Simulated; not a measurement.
# Trilayer TiSeS: surface electronic structure, part 2 of 3

Aim: the bands that angle-resolved photoemission would see on trilayer TiSeS, and the vacuum level.

DFT, LDA, plane-wave PAW, default files, scalar-relativistic.

So far, work function, upper face (eV): step 3 (relaxing the atoms) 5.71.

### Step 4. Bands by layer (continued)

The DOS has structure finer than the step of the table below, so its rows give means over 0.5 eV, whole bins alone (the curve runs from -16.1 to 2.48 eV). Peaks (eV: height): total -12.22: 16.2, -3.02: 15.7, 0.47: 9.86, 1.38: 19.5; S 3p -4.83: 4.00, -3.02: 7.42; Se 4p -4.83: 3.15, -1.52: 4.14, 1.27: 1.83; Ti 3d -3.02: 4.92, 0.57: 7.87, 1.38: 16.2; S 3s -12.22: 7.23.

* holds the states left over by the projection beside any projected weight of its own. The DOS by E, zero at the Fermi level; means over each step; 7 of 8 lines; values in states/eV/cell:

| E (eV) | total | S 3p | Se 4p | Ti 3d | S 3s | Se 4s | Ti 4s |
| --- | --- | --- | --- | --- | --- | --- | --- |
| -15.0 | 0 | 0 | 0 | 0 | 0 | 0 | 9.2e-7 |
| -14.5 | 0.0984 | 3.9e-4 | 4.3e-4 | 5.5e-5 | 0.0254 | 0.0339 | 0.0380 |
| -14.0 | 1.04 | 0.00910 | 0.0110 | 0.00314 | 0.284 | 0.386 | 0.344 |
| -13.5 | 2.20 | 0.0304 | 0.0396 | 0.0230 | 0.645 | 0.889 | 0.560 |
| -13.0 | 4.25 | 0.0574 | 0.0830 | 0.144 | 1.63 | 1.79 | 0.512 |
| -12.5 | 10.6 | 0.0893 | 0.117 | 0.688 | 4.81 | 4.45 | 0.368 |
| -12.0 | 5.81 | 0.0343 | 0.0418 | 0.406 | 2.50 | 2.74 | 0.0520 |
| -11.5 | 0.00261 | 1.1e-5 | 1.7e-5 | 1.9e-4 | 7.9e-4 | 0.00157 | 8.1e-6 |
| -11.0 | 0 | 0 | 0 | 0 | 0 | 0 | 0 |
| -10.5 | 0 | 0 | 0 | 0 | 0 | 0 | 0 |
| -10.0 | 0 | 0 | 0 | 0 | 0 | 0 | 0 |
| -9.5 | 0 | 0 | 0 | 0 | 0 | 0 | 0 |
| -9.0 | 0 | 0 | 0 | 0 | 0 | 0 | 0 |
| -8.5 | 0 | 0 | 0 | 0 | 0 | 0 | 0 |
| -8.0 | 0 | 0 | 0 | 0 | 0 | 0 | 0 |
| -7.5 | 0 | 0 | 0 | 0 | 0 | 0 | 0 |
| -7.0 | 0 | 0 | 0 | 0 | 0 | 0 | 0 |
| -6.5 | 0 | 0 | 0 | 0 | 0 | 0 | 0 |
| -6.0 | 0.0752 | 0.0306 | 0.0233 | 0.0115 | 5.7e-4 | 4.5e-4 | 0.00826 |
| -5.5 | 2.79 | 1.18 | 0.855 | 0.420 | 0.0241 | 0.0216 | 0.262 |
| -5.0 | 7.34 | 3.28 | 2.36 | 1.11 | 0.0660 | 0.0588 | 0.377 |
| -4.5 | 5.60 | 2.42 | 1.88 | 0.816 | 0.0646 | 0.0766 | 0.256 |
| -4.0 | 6.19 | 2.65 | 1.91 | 1.08 | 0.106 | 0.113 | 0.239 |
| -3.5 | 6.82 | 3.15 | 1.74 | 1.45 | 0.0815 | 0.0916 | 0.187 |
| -3.0 | 13.3 | 6.02 | 2.85 | 3.96 | 0.0687 | 0.0687 | 0.119 |
| -2.5 | 7.39 | 2.16 | 2.98 | 1.86 | 0.0959 | 0.0763 | 0.0753 |
| -2.0 | 7.27 | 1.69 | 3.64 | 1.56 | 0.101 | 0.0908 | 0.0494 |
| -1.5 | 7.68 | 1.87 | 3.96 | 1.52 | 0.0641 | 0.0733 | 0.0401 |
| -1.0 | 4.88 | 1.33 | 2.39 | 0.989 | 0.0271 | 0.0374 | 0.0140 |
| -0.5 | 1.98 | 0.505 | 0.898 | 0.518 | 0.00837 | 0.0135 | 0.00730 |
| 0.0 | 2.66 | 0.421 | 0.431 | 1.67 | 0.0197 | 0.0208 | 0.0295 |
| 0.5 | 8.45 | 0.757 | 0.626 | 6.68 | 0.0447 | 0.0487 | 0.0860 |
| 1.0 | 7.26 | 0.561 | 0.866 | 5.66 | 0.0112 | 0.0104 | 0.0298 |
| 1.5 | 15.8 | 1.06 | 1.57 | 12.7 | 0.0315 | 0.0261 | 0.170 |
| 2.0 | 2.58 | 0.289 | 0.387 | 1.82 | 0.0134 | 0.00800 | 0.0262 |

Sums over each group's atoms; a table of it gives point samples, which can step over narrow peaks. The DOS of the group by E, zero at the Fermi level; 7 of 14 lines; values in states/eV:

| E (eV) | other layers: S 3p | other layers: Se 4p | layer 3: S 3p | layer 1: Se 4p | other layers: Ti 3d | middle: Ti 3d | layer 2: Ti 3d |
| --- | --- | --- | --- | --- | --- | --- | --- |
| -14.5 | 7.2e-5 | 9.3e-5 | 5.7e-5 | 3.5e-5 | 0 | 0 | 5.7e-6 |
| -14.0 | 0.00637 | 0.00874 | 0.00236 | 0.00177 | 7.6e-4 | 0.00110 | 8.8e-4 |
| -13.5 | 0.0193 | 0.0340 | 0.0126 | 0.00710 | 0.00509 | 0.0106 | 0.00618 |
| -13.0 | 0.0315 | 0.0679 | 0.0259 | 0.0155 | 0.0316 | 0.0613 | 0.0369 |
| -12.5 | 0.0589 | 0.0859 | 0.0296 | 0.0320 | 0.216 | 0.221 | 0.211 |
| -12.0 | 0.0173 | 0.0239 | 0.0117 | 0.0121 | 0.128 | 0.0986 | 0.137 |
| -11.5 | 0 | 0 | 0 | 0 | 0 | 0 | 1.0e-5 |
| -11.0 | 0 | 0 | 0 | 0 | 0 | 0 | 0 |
| -10.5 | 0 | 0 | 0 | 0 | 0 | 0 | 0 |
| -10.0 | 0 | 0 | 0 | 0 | 0 | 0 | 0 |
| -9.5 | 0 | 0 | 0 | 0 | 0 | 0 | 0 |
| -9.0 | 0 | 0 | 0 | 0 | 0 | 0 | 0 |
| -8.5 | 0 | 0 | 0 | 0 | 0 | 0 | 0 |
| -8.0 | 0 | 0 | 0 | 0 | 0 | 0 | 0 |
| -7.5 | 0 | 0 | 0 | 0 | 0 | 0 | 0 |
| -7.0 | 0 | 0 | 0 | 0 | 0 | 0 | 0 |
| -6.5 | 0 | 0 | 0 | 0 | 0 | 0 | 0 |
| -6.0 | 0.00996 | 0.00881 | 0.00276 | 9.1e-4 | 5.3e-4 | 0.00351 | 8.0e-4 |
| -5.5 | 0.719 | 0.772 | 0.496 | 0.129 | 0.112 | 0.191 | 0.135 |
| -5.0 | 1.97 | 2.16 | 1.46 | 0.260 | 0.328 | 0.454 | 0.369 |
| -4.5 | 1.38 | 1.12 | 0.752 | 0.573 | 0.304 | 0.186 | 0.216 |
| -4.0 | 1.94 | 0.958 | 0.710 | 0.938 | 0.481 | 0.227 | 0.403 |
| -3.5 | 2.15 | 0.903 | 0.856 | 0.755 | 0.358 | 0.516 | 0.477 |
| -3.0 | 4.41 | 1.98 | 2.18 | 0.938 | 1.59 | 1.36 | 1.41 |
| -2.5 | 1.42 | 1.91 | 0.632 | 1.01 | 0.614 | 0.606 | 0.584 |
| -2.0 | 1.12 | 2.42 | 0.542 | 1.25 | 0.439 | 0.638 | 0.515 |
| -1.5 | 1.23 | 2.60 | 0.638 | 1.43 | 0.488 | 0.580 | 0.520 |
| -1.0 | 0.843 | 1.45 | 0.468 | 0.859 | 0.276 | 0.364 | 0.313 |
| -0.5 | 0.353 | 0.591 | 0.133 | 0.261 | 0.133 | 0.170 | 0.175 |
| 0.0 | 0.305 | 0.307 | 0.0975 | 0.115 | 0.488 | 0.484 | 0.480 |
| 0.5 | 0.562 | 0.440 | 0.269 | 0.220 | 2.54 | 2.55 | 2.47 |
| 1.0 | 0.327 | 0.496 | 0.152 | 0.261 | 1.54 | 1.50 | 1.41 |
| 1.5 | 0.738 | 1.02 | 0.371 | 0.602 | 4.60 | 4.21 | 4.93 |
| 2.0 | 0.192 | 0.236 | 0.0639 | 0.109 | 0.343 | 0.674 | 0.368 |

This run's widths, added to any smearing of the DOS itself: Gaussian 0.3 eV, Lorentzian 0.05 eV plus 0.03 an eV of depth. Table of intensity by binding energy, zero at the Fermi level; values in % of the maximum within 13 eV:

| binding energy (eV) | 21.2 eV | 40.8 eV | 100 eV | 1486.7 eV | 5414.7 eV |
| --- | --- | --- | --- | --- | --- |
| -1.0 | 0.543 | 0.451 | 0.440 | 0.388 | 0.224 |
| -0.5 | 0.893 | 0.765 | 0.727 | 0.595 | 0.331 |
| 0.0 | 8.68 | 9.96 | 8.65 | 4.24 | 2.13 |
| 0.5 | 20.5 | 17.5 | 15.7 | 12.3 | 6.35 |
| 1.0 | 45.8 | 32.7 | 30.4 | 29.6 | 15.5 |
| 1.5 | 71.6 | 50.1 | 45.9 | 47.5 | 25.2 |
| 2.0 | 68.4 | 50.7 | 46.4 | 45.0 | 24.2 |
| 2.5 | 67.5 | 56.4 | 53.1 | 41.0 | 21.0 |
| 3.0 | 99.0 | 98.8 | 98.7 | 50.4 | 22.1 |
| 3.5 | 55.9 | 48.4 | 49.4 | 33.1 | 15.9 |
| 4.0 | 48.0 | 36.0 | 36.9 | 32.1 | 16.5 |
| 4.5 | 41.8 | 28.1 | 31.2 | 29.2 | 15.0 |
| 5.0 | 46.2 | 31.8 | 37.7 | 31.8 | 16.0 |
| 5.5 | 20.1 | 14.1 | 16.5 | 14.0 | 7.21 |
| 6.0 | 3.49 | 2.51 | 2.89 | 2.60 | 1.43 |
| 6.5 | 1.26 | 0.981 | 1.12 | 1.10 | 0.690 |
| 7.0 | 0.746 | 0.628 | 0.727 | 0.808 | 0.565 |
| 7.5 | 0.512 | 0.474 | 0.563 | 0.718 | 0.553 |
| 8.0 | 0.379 | 0.398 | 0.490 | 0.720 | 0.599 |
| 8.5 | 0.294 | 0.365 | 0.471 | 0.790 | 0.698 |
| 9.0 | 0.236 | 0.367 | 0.496 | 0.938 | 0.866 |
| 9.5 | 0.194 | 0.405 | 0.576 | 1.20 | 1.14 |
| 10.0 | 0.163 | 0.500 | 0.743 | 1.67 | 1.62 |
| 10.5 | 0.139 | 0.711 | 1.09 | 2.59 | 2.56 |
| 11.0 | 0.120 | 1.24 | 1.96 | 4.78 | 4.76 |
| 11.5 | - | 3.25 | 5.17 | 12.7 | 12.8 |
| 12.0 | - | 15.9 | 25.4 | 62.7 | 63.1 |
| 12.5 | - | 22.8 | 36.6 | 92.5 | 92.3 |
| 13.0 | - | 10.6 | 18.2 | 49.9 | 50.1 |
| 13.5 | - | 4.72 | 8.72 | 25.8 | 26.2 |
| 14.0 | - | 2.21 | 4.17 | 12.9 | 13.1 |
| 14.5 | - | 0.914 | 1.65 | 4.89 | 4.96 |
| 15.0 | - | 0.479 | 0.816 | 2.24 | 2.26 |
| 15.5 | - | 0.317 | 0.525 | 1.39 | 1.39 |
| 16.0 | - | 0.232 | 0.376 | 0.966 | 0.962 |

Maxima picked by a test of local sharpness, so broad peaks and shoulders can be missing; peaks within 0.45 eV of a curve's cut are left out. Valence peaks, by row:

| photon energy (eV) | binding energy (eV) | height (% of the maximum within 13 eV) | main shell | its share (%) |
| --- | --- | --- | --- | --- |
| 21.2 | 4.85 | 49.4 | Se 4p | 44.41 |
| 21.2 | 2.95 | 100 | Ti 3d | 43.35 |
| 21.2 | 1.65 | 73 | Se 4p | 62.22 |
| 40.8 | 12.35 | 25.05 | Ti 3d | 51.41 |
| 40.8 | 4.9 | 33.5 | Ti 3d | 73.95 |
| 40.8 | 3 | 100 | Ti 3d | 85.73 |
| 40.8 | 1.7 | 51.42 | Ti 3d | 74.51 |
| 100 | 12.35 | 39.99 | Se 4s | 36.47 |
| 100 | 4.9 | 39.39 | Ti 3d | 51.62 |
| 100 | 3 | 100 | Ti 3d | 70.22 |
| 100 | 1.7 | 46.95 | Ti 3d | 66.7 |
| 1487 | 12.35 | 100 | Se 4s | 54.58 |
| 1487 | 4.85 | 34.31 | Se 4p | 59.45 |
| 1487 | 3.95 | 32.24 | Se 4p | 60.06 |
| 1487 | 2.95 | 51.19 | Se 4p | 53.75 |
| 1487 | 1.65 | 48.52 | Se 4p | 79.04 |
| 5415 | 12.35 | 100 | Se 4s | 65.61 |
| 5415 | 4.85 | 17.39 | Se 4p | 69.95 |
| 5415 | 3.95 | 16.53 | Se 4p | 65.72 |
| 5415 | 2.85 | 22.89 | Se 4p | 72.01 |
| 5415 | 1.7 | 25.94 | Se 4p | 84.32 |

From the Fermi level. Planar mean, electrostatic potential against z:

| z (Å) | planar mean, electrostatic potential (eV) |
| --- | --- |
| 0 | 5.68 |
| 1 | 5.67 |
| 2 | 5.66 |
| 3 | 5.66 |
| 4 | 5.66 |
| 5 | 5.66 |
| 6 | 5.64 |
| 7 | 5.17 |
| 8 | -3.43 |
| 9 | -7.68 |
| 10 | -7.73 |
| 11 | -4.19 |
| 12 | 0.0926 |
| 13 | 0.738 |
| 14 | -7.29 |
| 15 | -8.86 |
| 16 | -4.83 |
| 17 | -2.45 |
| 18 | 3.25 |
| 19 | -6.44 |
| 20 | -8.22 |
| 21 | -5.34 |
| 22 | -3.32 |
| 23 | 4.03 |
| 24 | 5.63 |
| 25 | 5.70 |
| 26 | 5.71 |
| 27 | 5.71 |
| 28 | 5.71 |
| 29 | 5.70 |
| 30 | 5.69 |

Shapes are the site's partial DOS without matrix elements, which overweights lines from ligand s bands. Intensity against emission energy less the core level's binding energy, zero at the Fermi level; read off at these points; 7 of 11 lines; values in % of the unpolarised maximum:

| emission energy less the core level's binding energy (eV) | Se K-beta valence | Se K-beta valence, E along x | Se K-beta valence, E along y | Se K-beta valence, E along z | Se L3-N1 | Ti L-alpha | S K-beta |
| --- | --- | --- | --- | --- | --- | --- | --- |
| -16.0 | 1.71 | 1.68 | 1.68 | 1.79 | 5.61 | 0.228 | 0.295 |
| -15.0 | 2.19 | 2.13 | 2.13 | 2.31 | 11.8 | 0.394 | 0.401 |
| -14.0 | 2.99 | 2.89 | 2.89 | 3.20 | 32.8 | 1.05 | 0.746 |
| -13.0 | 3.96 | 3.75 | 3.75 | 4.38 | 79.0 | 6.15 | 1.51 |
| -12.0 | 4.35 | 4.09 | 4.09 | 4.86 | 81.9 | 10.1 | 1.37 |
| -11.0 | 4.58 | 4.43 | 4.43 | 4.88 | 23.7 | 1.24 | 0.883 |
| -10.0 | 5.52 | 5.44 | 5.44 | 5.68 | 9.23 | 0.614 | 1.04 |
| -9.0 | 7.40 | 7.35 | 7.35 | 7.50 | 4.88 | 0.559 | 1.44 |
| -8.0 | 10.9 | 10.9 | 10.9 | 11.0 | 3.09 | 0.710 | 2.28 |
| -7.0 | 18.0 | 18.0 | 18.0 | 18.2 | 2.29 | 1.21 | 4.39 |
| -6.0 | 33.8 | 33.7 | 33.7 | 34.0 | 2.27 | 4.21 | 14.4 |
| -5.0 | 58.6 | 59.5 | 59.5 | 56.8 | 3.58 | 29.1 | 58.2 |
| -4.0 | 76.9 | 79.7 | 79.7 | 71.3 | 4.85 | 35.6 | 68.1 |
| -3.0 | 92.6 | 93.3 | 93.3 | 91.2 | 4.35 | 98.8 | 99.1 |
| -2.3 | 99.7 | 97.6 | 97.6 | 104 | 4.21 | 54.2 | 58.3 |
| -2.1 | 99.9 | 97.3 | 97.3 | 105 | 4.15 | 50.9 | 52.2 |
| -2.0 | 99.6 | 96.7 | 96.7 | 106 | 4.10 | 50.4 | 50.3 |
| -1.0 | 78.5 | 73.9 | 73.9 | 87.7 | 2.56 | 32.0 | 33.4 |
| 0.0 | 43.2 | 39.9 | 39.9 | 49.6 | 1.13 | 11.0 | 9.74 |
| 1.0 | 22.0 | 20.5 | 20.5 | 24.9 | 0.619 | 1.23 | 3.02 |

Recipe: projected DOS times atomic cross section and asymmetry factor (linear light, 54.7° from the polarisation), occupied states only, Fermi edge at 77 K, a Lorentzian width of 0.05 eV growing by 0.03 eV per eV of binding energy, and a resolution of 0.3 eV. Each atom is damped by exp[−depth/(λ cos θ)], θ = 0° from the normal, λ from the universal curve. Curves are cut 10 eV under the photon energy, above any shell that the free atom's threshold puts out of reach, or at the lower edge of the window: 11.2 eV at 21.2 eV, 16.1 eV at 40.8 eV, 16.1 eV at 100 eV, 16.1 eV at 1486.7 eV and 16.1 eV at 5414.7 eV. A star in tables and legends marks shells that hold the states left over by the projection (0.9 % of the filled ones), a stand-in for orbitals that the files don't project on. Matrix elements of the solid and inelastic losses aren't modelled, nor non-dipole terms, which matter above 3 keV.

How the area divides among the shells (%):

| shell | 21.2 eV | 40.8 eV | 100 eV | 1486.7 eV | 5414.7 eV |
| --- | --- | --- | --- | --- | --- |
| Se 4s | 0.0 | 2.7 | 7.3 | 25.2 | 42.4 |
| Se 4p | 48.5 | 12.2 | 7.1 | 38.2 | 30.5 |
| Ti 4s | 0.1 | 0.5 | 0.6 | 1.6 | 2.1 |
| Ti 3d | 31.4 | 74.7 | 56.9 | 3.0 | 0.3 |
| S 3s | 0.0 | 3.8 | 7.4 | 19.3 | 20.4 |
| S 3p | 19.9 | 6.2 | 20.6 | 12.6 | 4.2 |

Regions along c: top from 19.7 to 25.9 Å, middle from 13.0 to 17.3 Å, bottom from 4.4 to 10.6 Å.

States with weight above 0.08 nearest the zero at K of the zone, within the window kept, -5.7 to 2.8 eV (levels that the program groups as degenerate share a row):

| E (eV) | weight, total | weight, top | weight, middle | weight, bottom |
| --- | --- | --- | --- | --- |
| -2.02 | 1.00 | 0.09 | 0.40 | 0.27 |
| 0.85 | 1.00 | 0.00 | 0.00 | 0.94 |
| 0.88 | 1.00 | 0.03 | 0.96 | 0.00 |
| 0.89 | 1.00 | 0.82 | 0.04 | 0.00 |
| 1.20 | 1.00 | 0.08 | 0.41 | 0.44 |
| 1.31 | 1.00 | 0.37 | 0.19 | 0.36 |
| 1.34 | 1.00 | 0.29 | 0.46 | 0.17 |
| 1.43 | 1.00 | 0.49 | 0.36 | 0.08 |
| 1.52 | 1.00 | 0.43 | 0.07 | 0.39 |
| 1.74 | 1.00 | 0.14 | 0.44 | 0.36 |

States with weight above 0.08 nearest the zero at Γ of the zone, within the window kept, -5.7 to 2.8 eV (levels that the program groups as degenerate share a row):

| E (eV) | weight, total | weight, top | weight, middle | weight, bottom |
| --- | --- | --- | --- | --- |
| -1.12 | 1.00 | 0.31 | 0.15 | 0.24 |
| -0.08 | 2.00 | 0.18 | 1.22 | 0.18 |
| -0.03 | 1.00 | 0.26 | 0.36 | 0.15 |
| 0.13 | 2.00 | 0.46 | 0.17 | 0.54 |
| 0.25 | 2.00 | 0.59 | 0.33 | 0.66 |
| 0.29 | 2.00 | 0.42 | 0.72 | 0.66 |
| 0.32 | 2.00 | 0.23 | 0.97 | 0.67 |
| 0.33 | 2.00 | 1.22 | 0.49 | 0.07 |
| 1.00 | 1.00 | 0.08 | 0.23 | 0.57 |
| 1.33 | 1.00 | 0.30 | 0.19 | 0.22 |

States with weight above 0.08 nearest the zero at M of the zone, within the window kept, -5.7 to 2.8 eV (levels that the program groups as degenerate share a row):

| E (eV) | weight, total | weight, top | weight, middle | weight, bottom |
| --- | --- | --- | --- | --- |
| -1.38 | 1.00 | 0.37 | 0.05 | 0.22 |
| -1.22 | 1.00 | 0.22 | 0.39 | 0.15 |
| -1.19 | 1.00 | 0.32 | 0.38 | 0.08 |
| -0.01 | 1.00 | 0.15 | 0.38 | 0.37 |
| 0.08 | 1.00 | 0.25 | 0.09 | 0.45 |
| 0.12 | 1.00 | 0.25 | 0.46 | 0.07 |
| 1.25 | 1.00 | 0.00 | 0.00 | 0.99 |
| 1.28 | 1.00 | 0.01 | 0.99 | 0.00 |
| 1.28 | 1.00 | 0.95 | 0.01 | 0.00 |
| 1.56 | 1.00 | 0.01 | 0.08 | 0.87 |

The largest force component on a free atom is 0.123 eV/Å. The relaxation held a dispersion term that this run leaves out, so the two needn't agree; the term doesn't enter the levels. At the Fermi level the DOS is 2.12 states/eV a cell, and on the broadened curves Ti 3d holds 59 % of the total there.

Wall times in the study that this comes from, which may hold more runs than are used here (TiSeS, cutoff 420 eV), all on 4 threads of Arm Neoverse V1, shared host:

| run | level | atoms | k-mesh | dense mesh | wall time |
| --- | --- | --- | --- | --- | --- |
| SCF, fields at the nuclei and DOS | LDA | 3 | 12×12×6 | 18×18×10 | 19 s |
| relaxation of atoms | LDA+D3(BJ) | 9 | 12×12×1 | – | 83 s |
| SCF, states at listed k-points, fields at the nuclei and DOS | LDA | 9 | 12×12×1 | – | 50 s |
| SCF and states at listed k-points | LDA | 9 | 12×12×1 | – | 1.7 min |

(Continued in part 3 of 3.)

[Hosts, paths, dates, database ids (printed as entryN), source tags and the programs' standing remarks are cut or masked in the printed files.]

[Maps of the electrostatic potential energy from the program leave out the sawtooth potential of an applied field or a dipole correction, so their vacuum need not be flat; work functions include it.]
